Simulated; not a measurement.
Rows from a G0W0 calculation on CaTiO3 (I4/mcm) (G0W0 on LDA, plane waves, PAW; 4×4×4 mesh, 755 empty bands, screening to 200 eV), in eV. Spin-orbit coupling is left out.

```
row  k  band   start       Σx  Σc at the solution      Vxc
  A  Γ    c3  10.447  -12.632              -6.729  -20.729
  B  Γ    v1   8.581  -25.724               4.256  -21.075
  C  Γ    c1  10.441  -12.761              -6.629  -20.740
  D  Γ    v3   8.456  -25.524               4.309  -20.813
```

**Question.** Give the quasiparticle energies and the shift of each level.

The quasiparticle equation reads E = start + Σx + Σc(E) − Vxc.

| row | E (eV) | shift (eV) |
| --- | --- | --- |
| A | 11.815 | +1.368 |
| B | 8.187 | −0.394 |
| C | 11.791 | +1.350 |
| D | 8.053 | −0.402 |

Limits: not at the basis limit.

Cost of the run (G0W0, LDA, CaTiO3, 10 atoms, k-mesh 4×4×4, cutoff 420 eV, 755 empty bands, screening cutoff 200 eV, contour deformation): 28 s of wall time on 1 × NVIDIA H100 80GB HBM3 (shared by up to 3 runs) with 3 threads of AMD EPYC 7R13 (Zen 3), shared host.

[Paths, hosts, dates, memory and timing lines, banners, echoed tables and standing remarks are left out of the program output.]

[Logs are printed without paths, hosts, clocks, repeated set-up lines and the standing remarks that a program may print on its own settings, such as how far it seeks lower states.]

[Runs of the session that timed out or met a known fault of the program may be left out.]

[Cells called generated may have been cut or substituted from an entry of the Crystallography Open Database or the Materials Project.]

[Hosts, paths, dates, database ids (printed as entryN), source tags and the programs' standing remarks are cut or masked in the printed files.]
